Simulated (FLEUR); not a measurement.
# Magnetic state of Mn3GeC from several starts, part 2 of 2

A self-consistent run ends on one state, which hangs on the start. Several orders of Mn3GeC are started in FLEUR and their energies compared.

FLEUR MaX-R8.1; PBE; all-electron FLAPW, Dirac cores, scalar-relativistic bands.

So far. Step 2 (Run 1 (ferro +++)): After 38 cycles the largest moment stands at 1.06 μB.

## (3) Order 2, typed as ferri ++-

An opposed order shows whether neighbours prefer unlike signs.

Contents of inp.xml:

```
<?xml version="1.0" encoding="UTF-8" standalone="no"?>
<fleurInput fleurInputVersion="0.39">
   <comment>
      Mn3GeC
   </comment>
   <calculationSetup>
      <cutoffs Kmax="4.4" Gmax="13.2" GmaxXC="13.2" numbands="0"/>
      <scfLoop itmax="90" minDistance="0.00002" maxIterBroyd="15" imix="Anderson" alpha="0.05" precondParam="0.0" spinf="2.0" sdNocoIR="T"/>
      <coreElectrons ctail="T" frcor="F" kcrel="0" coretail_lmax="0"/>
      <xcFunctional name="pbe" relativisticCorrections="F"/>
      <magnetism jspins="2"/>
      <soc l_soc="F" theta="0.0" phi="0.0" spav="F"/>
      <expertModes spex="0" secvar="F"/>
      <geometryOptimization l_f="F" forcealpha="1.0" forcemix="BFGS" epsdisp="0.00001" epsforce="0.00001"/>
      <ldaU l_linMix="F" mixParam="0.05" spinf="1.0"/>
   </calculationSetup>
   <cell>
      <bzIntegration valenceElectrons="63.0" mode="hist" fermiSmearingEnergy="0.00293995">
         <kPointListSelection listName="default-1"/>
         <xi:include xmlns:xi="http://www.w3.org/2001/XInclude" href="kpts.xml"> </xi:include>
      </bzIntegration>
      <xi:include xmlns:xi="http://www.w3.org/2001/XInclude" href="sym.xml"> </xi:include>
      <bulkLattice scale="1.0">
         <bravaisMatrix>
            <row-1>    7.1684152714649052     0.0000000000000000     0.0000000000000000</row-1>
            <row-2>    0.0000000000000000     7.1684152714649052     0.0000000000000000</row-2>
            <row-3>    0.0000000000000000     0.0000000000000000     7.1684152714649052</row-3>
         </bravaisMatrix>
      </bulkLattice>
   </cell>
   <atomSpecies>
      <species name="Manganese 3.502" element="Mn" atomicNumber="25">
         <mtSphere radius="2.23" gridPoints="737" logIncrement="0.016"/>
         <atomicCutoffs lmax="8" lnonsphr="6"/>
         <electronConfig flipSpins="F">
            <coreConfig>(1s1/2) (2s1/2) (2p1/2) (2p3/2)</coreConfig>
            <valenceConfig>(3s1/2) (3p1/2) (3p3/2) (4s1/2) (3d3/2) (3d5/2)</valenceConfig>
            <stateOccupation state="(3d3/2)" spinUp="1.251" spinDown="0.749"/>
            <stateOccupation state="(3d5/2)" spinUp="3.0" spinDown="0.0"/>
         </electronConfig>
         <energyParameters s="4" p="4" d="3" f="4"/>
         <lo type="SCLO" l="0" n="3" eDeriv="0"/>
         <lo type="SCLO" l="1" n="3" eDeriv="0"/>
      </species>
      <species name="Manganese -3.502" element="Mn" atomicNumber="25">
         <mtSphere radius="2.23" gridPoints="737" logIncrement="0.016"/>
         <atomicCutoffs lmax="8" lnonsphr="6"/>
         <electronConfig flipSpins="F">
            <coreConfig>(1s1/2) (2s1/2) (2p1/2) (2p3/2)</coreConfig>
            <valenceConfig>(3s1/2) (3p1/2) (3p3/2) (4s1/2) (3d3/2) (3d5/2)</valenceConfig>
            <stateOccupation state="(3d3/2)" spinUp="0.749" spinDown="1.251"/>
            <stateOccupation state="(3d5/2)" spinUp="0.0" spinDown="3.0"/>
         </electronConfig>
         <energyParameters s="4" p="4" d="3" f="4"/>
         <lo type="SCLO" l="0" n="3" eDeriv="0"/>
         <lo type="SCLO" l="1" n="3" eDeriv="0"/>
      </species>
      <species name="Germanium (Ge)" element="Ge" atomicNumber="32">
         <mtSphere radius="2.71" gridPoints="895" logIncrement="0.014"/>
         <atomicCutoffs lmax="10" lnonsphr="8"/>
         <electronConfig flipSpins="F">
            <coreConfig>(1s1/2) (2s1/2) (2p1/2) (2p3/2) (3s1/2) (3p1/2) (3p3/2)</coreConfig>
            <valenceConfig>(4s1/2) (3d3/2) (3d5/2) (4p1/2) (4p3/2)</valenceConfig>
            <stateOccupation state="(4p1/2)" spinUp="0.333333" spinDown="0.333333"/>
            <stateOccupation state="(4p3/2)" spinUp="0.666667" spinDown="0.666667"/>
         </electronConfig>
         <energyParameters s="4" p="4" d="3" f="4"/>
      </species>
      <species name="Carbon (C)" element="C" atomicNumber="6">
         <mtSphere radius="1.26" gridPoints="417" logIncrement="0.024"/>
         <atomicCutoffs lmax="6" lnonsphr="4"/>
         <electronConfig flipSpins="F">
            <coreConfig>(1s1/2)</coreConfig>
            <valenceConfig>(2s1/2) (2p1/2) (2p3/2)</valenceConfig>
            <stateOccupation state="(2p1/2)" spinUp="0.333333" spinDown="0.333333"/>
            <stateOccupation state="(2p3/2)" spinUp="0.666667" spinDown="0.666667"/>
         </electronConfig>
         <energyParameters s="2" p="2" d="3" f="4"/>
      </species>
   </atomSpecies>
   <atomGroups>
      <atomGroup species="Manganese 3.502">
         <relPos label="                   1">1.000/2.000 .0000000000 1.000/2.000</relPos>
         <relPos label="                   2">.0000000000 1.000/2.000 1.000/2.000</relPos>
         <force calculate="T" relaxXYZ="TTT"/>
      </atomGroup>
      <atomGroup species="Manganese -3.502">
         <relPos label="                   3">1.000/2.000 1.000/2.000 .0000000000</relPos>
         <force calculate="T" relaxXYZ="TTT"/>
      </atomGroup>
      <atomGroup species="Germanium (Ge)">
         <relPos label="                   4">.0000000000 .0000000000 .0000000000</relPos>
         <force calculate="T" relaxXYZ="TTT"/>
      </atomGroup>
      <atomGroup species="Carbon (C)">
         <relPos label="                   5">1.000/2.000 1.000/2.000 1.000/2.000</relPos>
         <force calculate="T" relaxXYZ="TTT"/>
      </atomGroup>
   </atomGroups>
   <output dos="F" band="F" slice="F">
      <bandDOS minEnergy="-.5*Htr" maxEnergy="0.5*Htr" sigma="0.015" storeEVData="T"/>
      <plotting iplot="0" polar="F">
         <plot TwoD="T" vec1="  1.0  0.0  0.0" vec2="  0.0  1.0  0.0" vec3="  0.0  0.0  1.0" zero="  0.0  0.0  0.0" file="plot"/>
      </plotting>
      <moessbauerParams electricFieldGradient="F" isomerShift="F" coreHyperfine="F" valenceHyperfine="F"/>
   </output>
</fleurInput>
```

Contents of crystal.txt:

```
Mn3GeC
&input film=F cartesian=F /
3.79336200000  0.00000000000  0.00000000000
0.00000000000  3.79336200000  0.00000000000
0.00000000000  0.00000000000  3.79336200000
1.8897261246
1.0 1.0 1.0

5
25 0.50000000000  0.00000000000  0.50000000000 : 3.502
25 0.00000000000  0.50000000000  0.50000000000 : 3.502
25 0.50000000000  0.50000000000  0.00000000000 : -3.502
32 0.00000000000  0.00000000000  0.00000000000
6 0.50000000000  0.50000000000  0.50000000000

&kpt div1=8 div2=8 div3=8 gamma=T /
```

Started as:

```console
> OMP_NUM_THREADS=1 inpgen -f crystal.txt > inpgen.log  # inp.xml is then edited as shown
> OMP_NUM_THREADS=1 mpirun -n 4 fleur_MPI > fleur.log
```

What it wrote:

```text
[banner, memory and clock lines left out]
Welcome to FLEUR        (www.flapw.de)
      MaX-Release 8.1          (www.max-centre.eu)

 ========== k-point set info ==========
 Selected k-point list: default-1
 k-point list type: mesh
 0 x 0 x 0
 Number of k points: 76

 ------------Calculation Setup---------------------------
 Number of PE/node        :            4
 Number of OMP-threads    :            1
 k-points in parallel     :            4
 pe's per k-point         :            1
 No of k-point loops      :           19
 Eigenvalue solver        :       lapack
 Number of basis functions:          582
 Approximate size of matrices (H+S) per k-point:         0.005 GB
Nuclear radius smaller than smallest radial mesh point for atom type 4 -- skipping its core isomer shift
 Iteration:     1   Distance:      25.01728810 me/bohr^3
Nuclear radius smaller than smallest radial mesh point for atom type 4 -- skipping its core isomer shift
 Iteration:     2   Distance:      21.18099583 me/bohr^3
Nuclear radius smaller than smallest radial mesh point for atom type 4 -- skipping its core isomer shift
 Iteration:     3   Distance:      14.60575598 me/bohr^3
Nuclear radius smaller than smallest radial mesh point for atom type 4 -- skipping its core isomer shift
 Iteration:     4   Distance:      14.38520610 me/bohr^3
Nuclear radius smaller than smallest radial mesh point for atom type 4 -- skipping its core isomer shift
 Iteration:     5   Distance:      12.39218189 me/bohr^3
Nuclear radius smaller than smallest radial mesh point for atom type 4 -- skipping its core isomer shift
 Iteration:     6   Distance:      11.68137796 me/bohr^3
Nuclear radius smaller than smallest radial mesh point for atom type 4 -- skipping its core isomer shift
 Iteration:     7   Distance:       8.96053253 me/bohr^3
Nuclear radius smaller than smallest radial mesh point for atom type 4 -- skipping its core isomer shift
 Iteration:     8   Distance:       8.03250300 me/bohr^3
Nuclear radius smaller than smallest radial mesh point for atom type 4 -- skipping its core isomer shift
 Iteration:     9   Distance:       7.13921064 me/bohr^3
Nuclear radius smaller than smallest radial mesh point for atom type 4 -- skipping its core isomer shift
 Iteration:    10   Distance:       3.97147517 me/bohr^3
Nuclear radius smaller than smallest radial mesh point for atom type 4 -- skipping its core isomer shift
[... 34 iterations left out ...]
 Iteration:    45   Distance:       0.00030964 me/bohr^3
Nuclear radius smaller than smallest radial mesh point for atom type 4 -- skipping its core isomer shift
 Iteration:    46   Distance:       0.00030549 me/bohr^3
Nuclear radius smaller than smallest radial mesh point for atom type 4 -- skipping its core isomer shift
 Iteration:    47   Distance:       0.00024792 me/bohr^3
Nuclear radius smaller than smallest radial mesh point for atom type 4 -- skipping its core isomer shift
 Iteration:    48   Distance:       0.00016337 me/bohr^3
Nuclear radius smaller than smallest radial mesh point for atom type 4 -- skipping its core isomer shift
 Iteration:    49   Distance:       0.00011506 me/bohr^3
Nuclear radius smaller than smallest radial mesh point for atom type 4 -- skipping its core isomer shift
 Iteration:    50   Distance:       0.00007700 me/bohr^3
Nuclear radius smaller than smallest radial mesh point for atom type 4 -- skipping its core isomer shift
 Iteration:    51   Distance:       0.00005067 me/bohr^3
Nuclear radius smaller than smallest radial mesh point for atom type 4 -- skipping its core isomer shift
 Iteration:    52   Distance:       0.00004686 me/bohr^3
Nuclear radius smaller than smallest radial mesh point for atom type 4 -- skipping its core isomer shift
 Iteration:    53   Distance:       0.00002663 me/bohr^3
Nuclear radius smaller than smallest radial mesh point for atom type 4 -- skipping its core isomer shift
 Iteration:    54   Distance:       0.00001491 me/bohr^3

 ********************************************************************
 Run finished successfully
 Stop message:
   all done
 ********************************************************************

--- out.xml (last complete iteration) ---
<iteration numberForCurrentRun="   54" overallNumber="   54">
         [... left out ...]
         <bandgap value="0.0044722290" units="eV"/>
         <sumValenceSingleParticleEnergies value="-30.5150059262" units="Htr"/>
         <FermiEnergy value="0.5134586989" units="Htr"/>
         <valenceDensity>
            <mtCharges spin="1">
               <mtCharge atomType="1" total="7.5516481" s="1.1443409" p="3.1823472" d="3.1994141" f="0.0198136"/>
               <mtCharge atomType="2" total="5.9444076" s="1.1263964" p="3.1681735" d="1.6231263" f="0.0203200"/>
               <mtCharge atomType="3" total="6.7472335" s="0.6907344" p="0.9390950" d="5.0668755" f="0.0364835"/>
               <mtCharge atomType="4" total="0.8778661" s="0.3054260" p="0.5628246" d="0.0087696" f="0.0007568"/>
            </mtCharges>
            <mtCharges spin="2">
               <mtCharge atomType="1" total="6.2725826" s="1.1315382" p="3.1724927" d="1.9416773" f="0.0206284"/>
               <mtCharge atomType="2" total="7.8712440" s="1.1502192" p="3.1888790" d="3.5065379" f="0.0199758"/>
               <mtCharge atomType="3" total="6.7821143" s="0.6934605" p="0.9775597" d="5.0634616" f="0.0348783"/>
               <mtCharge atomType="4" total="0.8935951" s="0.3070394" p="0.5770260" d="0.0086871" f="0.0007585"/>
            </mtCharges>
            <spinDependentCharge spin="1" total="31.7878767" interstitial="3.1150731" mtSpheres="28.6728035"/>
            <spinDependentCharge spin="2" total="31.2121233" interstitial="3.1200049" mtSpheres="28.0921184"/>
            <totalCharge value="63.0000000000"/>
         </valenceDensity>
         [... left out ...]
         <magneticMomentsInMTSpheres units="muBohr">
            <globalMagMoment atomType="1" vec="0.00000   0.00000   1.27907"/>
            <localMagMoment atomType="1" vec="0.00000   0.00000   1.27907"/>
            <globalMagMoment atomType="2" vec="0.00000   0.00000  -1.92684"/>
            <localMagMoment atomType="2" vec="0.00000   0.00000  -1.92684"/>
            <globalMagMoment atomType="3" vec="0.00000   0.00000  -0.03488"/>
            <localMagMoment atomType="3" vec="0.00000   0.00000  -0.03488"/>
            <globalMagMoment atomType="4" vec="0.00000   0.00000  -0.01573"/>
            <localMagMoment atomType="4" vec="0.00000   0.00000  -0.01573"/>
         </magneticMomentsInMTSpheres>
         [... left out ...]
         <totalEnergy value="    -5613.1380752898" units="Htr">
            <sumOfEigenvalues value="    -3220.8695643599">
               <coreElectrons value="-3190.3545584337"/>
               <valenceElectrons value="-30.5150059262"/>
            </sumOfEigenvalues>
            <densityCoulombPotentialIntegral value="-8607.8560357680"/>
            <densityEffectivePotentialIntegral value="-8922.4012941595"/>
            <chargeDenXCDenIntegral value="-242.2688610129"/>
            <FockExchangeEnergyValence value="0.0000000000"/>
            <FockExchangeEnergyCore value="0.0000000000"/>
         [... left out ...]
            <tkbTimesEntropy value="0.0035165609"/>
            <freeEnergy value="-5613.1415918507"/>
            <extrapolationTo0K value="-5613.1398335702"/>
         </totalEnergy>
         <densityConvergence units="me/bohr^3">
            <chargeDensity spin="1" distance="0.0000081262"/>
            <chargeDensity spin="2" distance="0.0000083722"/>
            <overallChargeDensity distance="0.0000070734"/>
            <spinDensity distance="0.0000149073"/>
         </densityConvergence>
      </iteration>
```

Elapsed: 3 min, on 4 MPI ranks of Intel Xeon 6975P-C (Granite Rapids), shared host; peak memory 0.4 GiB.

Spin moment in the muffin-tin sphere by atom:

| atom | spin moment in the muffin-tin sphere (μB) |
| --- | --- |
| Mn1 | 1.28 |
| Mn2 | 1.28 |
| Mn3 | -1.93 |
| Ge4 | -0.03 |
| C5 | -0.02 |

Read from the output:

* free energy: -152741.3639 eV
* program's band gap on this mesh (in a metal only a level spacing): 0.004472 eV
* magnetization: 0.5758 μB
* final state: ferrimagnetic

It lies 34.9 meV a seeded atom over the first start, and its largest moment is 1.93 μB against 1.06 μB.

## (4) Order 3, typed as no spin polarisation

Without spin polarisation no moment can form, so the difference from the other runs is what forming moments gains.

inp.xml: that of step 3 with these lines changed.

```diff
@@ -10,3 +10,3 @@
       <xcFunctional name="pbe" relativisticCorrections="F"/>
-      <magnetism jspins="2"/>
+      <magnetism jspins="1"/>
       <soc l_soc="F" theta="0.0" phi="0.0" spav="F"/>
@@ -31,3 +31,3 @@
    <atomSpecies>
-      <species name="Manganese 3.502" element="Mn" atomicNumber="25">
+      <species name="Manganese (Mn)" element="Mn" atomicNumber="25">
          <mtSphere radius="2.23" gridPoints="737" logIncrement="0.016"/>
@@ -37,17 +37,4 @@
             <valenceConfig>(3s1/2) (3p1/2) (3p3/2) (4s1/2) (3d3/2) (3d5/2)</valenceConfig>
-            <stateOccupation state="(3d3/2)" spinUp="1.251" spinDown="0.749"/>
-            <stateOccupation state="(3d5/2)" spinUp="3.0" spinDown="0.0"/>
-         </electronConfig>
-         <energyParameters s="4" p="4" d="3" f="4"/>
-         <lo type="SCLO" l="0" n="3" eDeriv="0"/>
-         <lo type="SCLO" l="1" n="3" eDeriv="0"/>
-      </species>
-      <species name="Manganese -3.502" element="Mn" atomicNumber="25">
-         <mtSphere radius="2.23" gridPoints="737" logIncrement="0.016"/>
-         <atomicCutoffs lmax="8" lnonsphr="6"/>
-         <electronConfig flipSpins="F">
-            <coreConfig>(1s1/2) (2s1/2) (2p1/2) (2p3/2)</coreConfig>
-            <valenceConfig>(3s1/2) (3p1/2) (3p3/2) (4s1/2) (3d3/2) (3d5/2)</valenceConfig>
-            <stateOccupation state="(3d3/2)" spinUp="0.749" spinDown="1.251"/>
-            <stateOccupation state="(3d5/2)" spinUp="0.0" spinDown="3.0"/>
+            <stateOccupation state="(3d3/2)" spinUp="1.000000" spinDown="1.000000"/>
+            <stateOccupation state="(3d5/2)" spinUp="1.500000" spinDown="1.500000"/>
          </electronConfig>
@@ -81,8 +68,5 @@
    <atomGroups>
-      <atomGroup species="Manganese 3.502">
+      <atomGroup species="Manganese (Mn)">
          <relPos label="                   1">1.000/2.000 .0000000000 1.000/2.000</relPos>
          <relPos label="                   2">.0000000000 1.000/2.000 1.000/2.000</relPos>
-         <force calculate="T" relaxXYZ="TTT"/>
-      </atomGroup>
-      <atomGroup species="Manganese -3.502">
          <relPos label="                   3">1.000/2.000 1.000/2.000 .0000000000</relPos>
```

Contents of crystal.txt:

```
Mn3GeC
&input film=F cartesian=F /
3.79336200000  0.00000000000  0.00000000000
0.00000000000  3.79336200000  0.00000000000
0.00000000000  0.00000000000  3.79336200000
1.8897261246
1.0 1.0 1.0

5
25 0.50000000000  0.00000000000  0.50000000000
25 0.00000000000  0.50000000000  0.50000000000
25 0.50000000000  0.50000000000  0.00000000000
32 0.00000000000  0.00000000000  0.00000000000
6 0.50000000000  0.50000000000  0.50000000000

&kpt div1=8 div2=8 div3=8 gamma=T /
```

What it wrote:

```text
[banner, memory and clock lines left out]
Welcome to FLEUR        (www.flapw.de)
      MaX-Release 8.1          (www.max-centre.eu)

 ========== k-point set info ==========
 Selected k-point list: default-1
 k-point list type: mesh
 0 x 0 x 0
 Number of k points: 36

 [... set-up left out ...]
 Iteration:     1   Distance:      23.40516028 me/bohr^3
Nuclear radius smaller than smallest radial mesh point for atom type 3 -- skipping its core isomer shift
 Iteration:     2   Distance:      19.81224674 me/bohr^3
[...]
<FermiEnergy value="0.5017606187" units="Htr"/>
         [... left out ...]
         <totalEnergy value="    -5613.1233967133" units="Htr">
            <sumOfEigenvalues value="    -3221.9162831960">
               <coreElectrons value="-3190.9328660150"/>
               <valenceElectrons value="-30.9834171810"/>
            </sumOfEigenvalues>
         [... left out ...]
            <freeEnergy value="-5613.1305908632"/>
            <extrapolationTo0K value="-5613.1269937883"/>
         </totalEnergy>
         <densityConvergence units="me/bohr^3">
            <chargeDensity spin="1" distance="0.0000070695"/>
         </densityConvergence>
      </iteration>
```

Run time: 20 s. Hardware: 4 MPI ranks; peak memory 0.28 GiB.

This step gave:

```yaml
free_energy: -152741.0646 eV
program_s_band_gap_on_this_mesh_in_a_metal_only_a_level_spacing: 0.001403 eV
final_state: non-magnetic (no spin polarisation)
```

It lies 135 meV a seeded atom over the first start.

## (5) Ranking

Free energies are divided by the number of seeded atoms.

Orders:

```csv
start,final state,typed order kept,energy over the lowest (meV a seeded atom),largest sphere moment (μB),net moment (μB a primitive cell),mesh matched,CPU time (s)
ferro +++,"ferromagnetic, with opposed induced moments",yes,0,1.064,2.997,yes,261.4
ferri ++-,ferrimagnetic,yes,34.89,1.927,0.5758,yes,726
no spin polarisation,non-magnetic,-,134.7,0,0,yes,79.62
```

## (6) What came out

| Item | Value |
| --- | --- |
| lowest state found | ferromagnetic (typed ferro +++) |
| largest site spin moment | 1.06 μB |
| next finished state | ferrimagnetic, 34.9 meV a seeded atom higher |
| energy gained by spin polarisation | 135 meV a seeded atom |

**Reading.** The lowest state found is ferromagnetic, reached from the start ferro +++, with moments up to 1.06 μB. The next finished state costs 35 meV a seeded atom. This is the lowest of 3 finished starts, no proof of the ground state.

[Logs and program files are shortened in this print: banners, set-up blocks, solver, clock and traceback lines can be left out without a mark of their own.]

[Logs are printed without paths, hosts, clocks, repeated set-up lines and the standing remarks that a program may print on its own settings, such as how far it seeks lower states.]

[Hosts, paths, dates, database ids (printed as entryN), source tags and the programs' standing remarks are cut or masked in the printed files.]

[Where a cell is said to come from a database of computed structures, the database is the Materials Project.]
